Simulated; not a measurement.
# The self-interstitial B_i (6-fold void) in B (R-3m) at charge +1, part 2 of 2

How does the lattice of B (R-3m) respond to B_i (6-fold void) at charge +1, and which states lie at the filling edge? The model is a cell of 96 host atoms with 1 B put in.

Plane-wave PAW DFT, PBEsol, HSE06 and PBE0; relaxation and single points of a defect supercell at fixed charge in a uniform background.

So far. Step 2 (Relaxing the atoms, PBEsol): Among the atoms that came to bonding distance: B10–B97 1.78 Å (from 2.12); B97–B13 1.70 Å (from 2.58); B97–B26 1.70 Å (from 2.58).

In doubt: a hybrid run on one k-point, which bears on gaps, levels and energies.

## Step 3: Geometry, HSE06

Level of this step: plane-wave PAW DFT, HSE06; relaxation of all atoms of a supercell at fixed charge in a uniform background; PAW set soft_1.

A change of functional changes the forces, most of all where a carrier localises, so the structure is relaxed again under HSE06.

qp1.hrelax/input.yaml reads:

```yaml
crystal:
  checkpoint: "../qp1.relax.run"
  host: checkpoint
total_charge: 1
basis:
  ecutwfc: 420
  xc_grid: 2
hamiltonian:
  xc: hse06
  pseudopotentials: { kind: paw, paw: { folder: soft_1 } }
kpoints:
  mp_grid: { grid: [1, 1, 1], shift: [0.25, 0.25, 0.25] }
scf:
  occupations: { method: fixed }
  max_iter: 80
output:
  forces: true
  charged_corrections:
    epsilon: [10.4, 10.4, 7.74]
    static_epsilon: [10.58, 10.58, 7.78]
    defect_position: [0.25, 0.25, 0.25]
relax:
  f_tol: 0.03
  max_steps: 40
  escape_saddle: false
checkpoint:
  read: "../qp1.relax.run"
  write: "../qp1.hrelax.run"
  compress: false
  write_wavefunctions: true
  write_every: 100000
```

Command:

```console
$ dft run input.yaml --threads 8 --pin off --max-ram 18841MiB --backend cpu --events-out ev --progress --plain --runs-dir out
```

Numbers of over 12 decimals in the logs are rounded to 6 here.

The log of the run:

```text
[...]
Warning: kpoints.mp_grid.shift: disabling space-group detection — at a shift other than 0 and half a step a hybrid functional's run that is held to the crystal's symmetry can end above its lowest state, and by default nothing tells of it, so the full k-mesh [...]
Warning: checkpoint.read: hamiltonian.xc differs: saved pbesol, current hse06; the SCF iterates under this deck's functional from the saved state
crystal.checkpoint: the structure is that of <dir>, a `relax` run, at its step 16: its result, under pbesol at a charge of 1 e; 97 atoms read, 0 with a starting moment; this deck's functional is hse06; crystal.structure_sha256 for this input is
exact exchange: scf.exx.singularity resolves to wigner_seitz, which cuts the screened interaction at the faces of the exchange supercell's Wigner-Seitz cell, so that each pair interacts once, at the shortest of its separations (the periodic images that this [...]
[...]
davidson cushion auto → on  (no smearing: the cushion is to keep the highest requested band from converging to the state above it; pin scf.eigensolver.cushion to override)
Crystal: 97 atoms, lattice volume = 686.379 Å³
Basis set: ecut = 420 eV, 13449 PW (Γ), exchange–correlation on 144×144×144 points (8 copies of the dense FFT grid, shifted against one another)
Bands: 242, of which v1, the nominal top of the filled ones, is band 145 counted from 1 (144 counted from 0)
Symmetry: 1 space group operations
k-points: 1
[...]
iter 1 solved again at ethr=2.23e-5 eV; its pass at ethr=1.00e-1 eV (dr2=6.46e-2 eV) is discarded
[...]
SCF iter   9: F=-15128.509111 eV  HF=-15128.509111 eV  |F-HF|=1.38e-8  |Δ(HF+E_count)|=   1.91e-7  Δρ=3.70e-6  dr2=7.92e-8  ethr=2.53e-10  ⟨swp⟩=4.0  Hψ=629  notcnv=0
SCF 1 converged in 9 iterations: F = -15128.509111 eV  dr2 = 7.92e-8
[...]
Exchange kernel: α = 0.2500, screened, ω = 0.2079 Å⁻¹, Wigner–Seitz truncation, v(0) = 852.0736 eV·Å³, q-mesh 1×1×1, nearest image of the exchange supercell L = 9.75 Å, pair-density grid 40×40×40, without the augmentation charges, whose exchange is taken in [...]
Frozen-core exchange: fock
[...]
SCF iter  10: F=-15138.902100 eV  HF=-15138.902102 eV  |F-HF|=1.53e-6  |Δ(HF+E_count)|=   3.34e-5  Δρ=1.86e-5  dr2=6.16e-6  ethr=3.40e-9  ⟨swp⟩=4.0  Hψ=844  notcnv=0
SCF 2 stopped early in 10 iterations: F = -15138.902100 eV  dr2 = 6.16e-6
  Residual-converged pass: ⟨swp⟩=3.0  Hψ=468  notcnv=0  max |occ|·‖R‖ = 4.6e-6 eV (tolerance 6.7e-6 eV)  dr2=6.16e-6  dr2_onsite=2.28e-8  max |Δocc| = 0.0e0
hybrid outer 1: dexx = +7.072e-2 eV, tail = 2.59e-5 eV
SCF iter   1: F=—  HF=-15138.902266 eV  |F-HF|=—  |Δ(HF+E_count)|=         —  Δρ=2.13e-5  dr2=4.52e-6  ethr=4.46e-8  ⟨swp⟩=6.0  Hψ=581  notcnv=0
[...]
SCF iter   5: F=-15138.902266 eV  HF=-15138.902266 eV  |F-HF|=3.53e-9  |Δ(HF+E_count)|=   1.13e-8  Δρ=1.05e-6  dr2=2.14e-8  ethr=2.05e-11  ⟨swp⟩=4.0  Hψ=625  notcnv=0
SCF 3 converged in 5 iterations: F = -15138.902266 eV  dr2 = 2.14e-8
[...]
hybrid outer 2: dexx = +8.813e-7 eV, tail = 4.43e-8 eV, Δε = 8.84e-4 eV (about 4.56e-5 eV left of the loop's levels), ΔF = 2.08e-3 eV/Å (tail 4.90e-4)
WARN: the filled states extend beyond the cell (their overlap across the Brillouin zone is 0.358, against 0 in a metal and nearly 1 for localised states). With one k-point a hybrid's gap, moments and forces can then be wrong. [...]
relax step   1: F+E_penalty+E_count = -15138.90226618 eV  Δ(F+E_penalty+E_count) = +0.000e0 eV  max|allowed force component| = 2.497e-1 eV/Å  Δτ_max = 0.0000 Å  (24 SCF iters, accepted)
[...]
relax step   2: F+E_penalty+E_count = -15138.92309372 eV  Δ(F+E_penalty+E_count) = -2.083e-2 eV  max|allowed force component| = 2.093e-1 eV/Å  Δτ_max = 0.0049 Å  (11 SCF iters, dr2 threshold 3.90e-6 eV, accepted)
relax step   3: F+E_penalty+E_count = -15138.93081852 eV  Δ(F+E_penalty+E_count) = -7.725e-3 eV  max|allowed force component| = 1.255e-1 eV/Å  Δτ_max = 0.0077 Å  (11 SCF iters, dr2 threshold 2.74e-6 eV, accepted)
relax step   4: F+E_penalty+E_count = -15138.93197109 eV  Δ(F+E_penalty+E_count) = -1.153e-3 eV  max|allowed force component| = 8.750e-2 eV/Å  Δτ_max = 0.0042 Å  (8 SCF iters, dr2 threshold 5.66e-6 eV, accepted)
relax step   5: F+E_penalty+E_count = -15138.93333717 eV  Δ(F+E_penalty+E_count) = -1.366e-3 eV  max|allowed force component| = 2.846e-2 eV/Å  Δτ_max = 0.0105 Å  (11 SCF iters, dr2 threshold 2.75e-6 eV, accepted)
[...]
relax step   6: F+E_penalty+E_count = -15138.93333767 eV  Δ(F+E_penalty+E_count) = -4.944e-7 eV  max|allowed force component| = 2.814e-2 eV/Å  Δτ_max = 0.0000 Å  (5 SCF iters, accepted)
hybrid SCF converged: 2 outer / 5 inner (+0 warm-up), last move |dexx| = 1.08e-9 eV, tail = 2.20e-8 eV
Stability not checked: this state was not tested for a lower state beside it, because the functional holds exact exchange (a hybrid, or Hartree-Fock), whose exchange loop this test does not read (fock_operator; see scf.lower_state_search)
Free energy (F): -15138.933338 eV
[...]
Internal energy: -15138.933338 eV  (E = F + TS)
E sigma→0 (E₀):  -15138.933338 eV
Fermi energy:    9.297314 eV
[...]
--- Forces (eV/Å), atoms counted from 1 ---
  atom   1  B      0.00203131     0.00002855    -0.00089604
  atom   2  B      0.00084543     0.00167618    -0.00066287
  [... 4 atoms left out ...]
  atom   7  B      0.00293851    -0.00042513    -0.00075862
  atom   8  B      0.00115599     0.00560859    -0.00052536
  atom   9  B     -0.00966267    -0.00617642     0.00123104
  atom  10  B      0.01572053     0.01009422     0.02814236
  atom  11  B     -0.00265427     0.00232067    -0.00046826
  atom  12  B      0.00004125    -0.00378062    -0.00000686
  [... 2 atoms left out ...]
  atom  15  B      0.00002772     0.00084168     0.00083133
  [... 11 atoms left out ...]
  atom  27  B      0.00077783    -0.00030675     0.00086342
  [... 25 atoms left out ...]
  atom  53  B      0.00040253     0.00485601    -0.00009292
  [... 43 atoms left out ...]
  atom  97  B      0.00359571    -0.00107646     0.00522337
  max |Σ_I F_I| component: 1.05e-5 eV/Å
[...]
--- Band table (eV) ---
[...]
guard bands above this table: 22 of the run's 242 bands. The solve was not asked for them (output.publish_guard_bands: true or output.eigenvalues: true publishes all)
--- Relaxed structure (6 steps of the walk, 6 accepted, 0 SCFs on fresh bases) ---
  F+E_penalty+E_count = -15138.93333767 eV   max|allowed force component| = 2.814e-2 eV/Å
  atoms:
    - { symbol: B, position: [0.006974, 0.325451, 0.004526] }
    - { symbol: B, position: [0.006968, 0.004057, 0.325912] }
    [... 4 atoms left out ...]
    - { symbol: B, position: [0.115802, 0.310541, 0.111991] }
    - { symbol: B, position: [0.115781, 0.111503, 0.311019] }
    - { symbol: B, position: [0.321021, 0.105148, 0.105594] }
    - { symbol: B, position: [0.190611, 0.375108, 0.375571] }
    - { symbol: B, position: [0.398191, 0.184792, 0.384538] }
    - { symbol: B, position: [0.398199, 0.384069, 0.185248] }
    [... 2 atoms left out ...]
    - { symbol: B, position: [0.329187, 0.007305, 0.502771] }
    [... 11 atoms left out ...]
    - { symbol: B, position: [0.329189, 0.502316, 0.007764] }
    [... 25 atoms left out ...]
    - { symbol: B, position: [0.992282, 0.172464, 0.491190] }
    [... 43 atoms left out ...]
    - { symbol: B, position: [0.090233, 0.322262, 0.322647] }
```

Run time: 4.6 min. Hardware: 8 threads of Arm Neoverse V2, shared host; peak memory 2 GiB; 36 min of CPU time.

Relaxation path:

```csv
step,energy less that of the first step (eV),largest force component (eV/Å)
1,0.0000,0.2497
2,-0.0208,0.2093
3,-0.0286,0.1255
4,-0.0297,0.0875
5,-0.0311,0.0285
6,-0.0311,0.0281
```

The atoms that moved most (Å):

```csv
atom,dx,dy,dz,length
B97,-0.006,-0.006,0.024,0.025
B10,0.006,0.002,-0.017,0.019
B7,-0.009,0.001,-0.012,0.015
B8,-0.007,-0.009,-0.008,0.014
B13,-0.012,-0.003,-0.002,0.012
B26,-0.007,-0.009,-0.002,0.012
B12,0.009,0.003,0.004,0.011
B32,0.006,-0.008,-0.003,0.011
```

The largest force component ends at 0.0281 eV/Å, within the tolerance of 0.03 eV/Å. The energy fell by 0.03 eV.

Neighbours of B97 at the end:

```csv
atom,distance (Å)
B26,1.690
B13,1.690
B10,1.738
B54,1.791
B53,1.792
B7,2.055
B8,2.056
B16,2.690
B28,2.691
B60,2.693
B59,2.693
```

## Step 4: Single point

This run also reports how far each state near the gap is spread.

qp1.hyb/input.yaml reads:

```yaml
crystal:
  checkpoint: "../qp1.hrelax.run"
  host: checkpoint
total_charge: 1
basis:
  ecutwfc: 420
  xc_grid: 2
hamiltonian:
  xc: hse06
  pseudopotentials: { kind: paw, paw: { folder: soft_1 } }
kpoints:
  mp_grid: { grid: [1, 1, 1], shift: [0.25, 0.25, 0.25] }
scf:
  occupations: { method: fixed }
  max_iter: 80
output:
  forces: true
  charged_corrections:
    epsilon: [10.4, 10.4, 7.74]
    static_epsilon: [10.58, 10.58, 7.78]
    defect_position: [0.25, 0.25, 0.25]
  eigenvalues: true
  eigenstates: { localisation: true }
  populations: true
checkpoint:
  read: "../qp1.hrelax.run"
  write: "../qp1.hyb.run"
  compress: false
  write_wavefunctions: false
  write_every: 100000
```

The log of the run:

```text
Error: inconsistent input (output.charged_corrections.static_epsilon): in a host of one element the moves of its sublattices along the charge's field cancel in the sum by which one of two constants is taken: a run that moves no atom types one constant, with [...]
```

The job ended after 0.26 s (8 threads; peak memory 0.13 GiB).

The program refused the input before any cycle.

The program's message: “Error: inconsistent input (output.charged_corrections.static_epsilon): in a host of one element the moves of its sublattices along the charge's field cancel in the sum by which one of two constants is …”

## Step 5: Single point on the relaxed structure, PBE0

PBE0 on the same structure is run to see how far the result rests on the functional; the sampling changes too, to a 2×2×2 shifted mesh, so differences hold both changes.

The sampling is now a 2×2×2 shifted mesh.

qp1.hyb2/input.yaml reads:

```yaml
crystal:
  checkpoint: "../qp1.hrelax.run"
  host: checkpoint
total_charge: 1
basis:
  ecutwfc: 420
  xc_grid: 2
hamiltonian:
  xc: pbe0
  pseudopotentials: { kind: paw, paw: { folder: soft_1 } }
kpoints:
  mp_grid: { grid: [2, 2, 2], shift: [0.5, 0.5, 0.5] }
scf:
  occupations: { method: fixed }
  max_iter: 80
output:
  forces: true
  charged_corrections:
    epsilon: [10.4, 10.4, 7.74]
    static_epsilon: [10.58, 10.58, 7.78]
    defect_position: [0.25, 0.25, 0.25]
  eigenvalues: true
checkpoint:
  read: "../qp1.hrelax.run"
  write: "../qp1.hyb2.run"
  compress: false
  write_wavefunctions: false
  write_every: 100000
```

The log of the run:

```text
Error: inconsistent input (output.charged_corrections.static_epsilon): in a host of one element the moves of its sublattices along the charge's field cancel in the sum by which one of two constants is taken: a run that moves no atom types one constant, with [...]
```

The job ended after 0.24 s (8 threads; peak memory 0.13 GiB).

The input was rejected at the start.

The program's message: “Error: inconsistent input (output.charged_corrections.static_epsilon): in a host of one element the moves of its sublattices along the charge's field cancel in the sum by which one of two constants is …”

## Step 6: Outcome

```yaml
charge: +1
total_moment: none, the run has no spin polarisation
energy_gained_in_the_first_finished_relaxation_of_this_state_as_set_up: 4.46 eV, from the start as set up
largest_displacement_from_the_places_given_at_the_start_hse06: 1.33 Å, counted against the far atoms
neighbours_of_b97_hse06: B 1.69, B 1.69, B 1.74, B 1.79, B 1.79, B 2.06, B 2.06 Å
```

**Reading.** At charge +1 the cell relaxes by 4.46 eV from its start (a figure that depends in part on that start) in its first finished relaxation; after the last one (HSE06) atoms stand up to 1.33 Å from the places given at the start. The energy fell by 4.459 eV from the randomly displaced start; against the sites as typed, B97 ends farthest off, by 1.31 Å, once the mean shift is taken out. B97 ends 1.31 Å from where it was put, so the defect's name tells the start alone. Under HSE06, first to last step the energy falls by 0.031 eV; the largest move, 0.025 Å, is that of B97. The character of the states at the filling edge was not obtained, because no run with that analysis finished for this charge. Keep in mind: one k-point off the zone centre stands for the whole zone.

[Logs are printed without paths, hosts, clocks, repeated set-up lines and the standing remarks that a program may print on its own settings, such as how far it seeks lower states.]

[Hosts, paths, dates, database ids (printed as entryN), source tags and the programs' standing remarks are cut or masked in the printed files.]

[A defect's name tells the site on which it was built; relaxed atoms can leave that site.]

[For some hosts the program warned that the k-mesh of the response run may be too coarse for force constants and the static dielectric constant; such warnings are not shown here.]
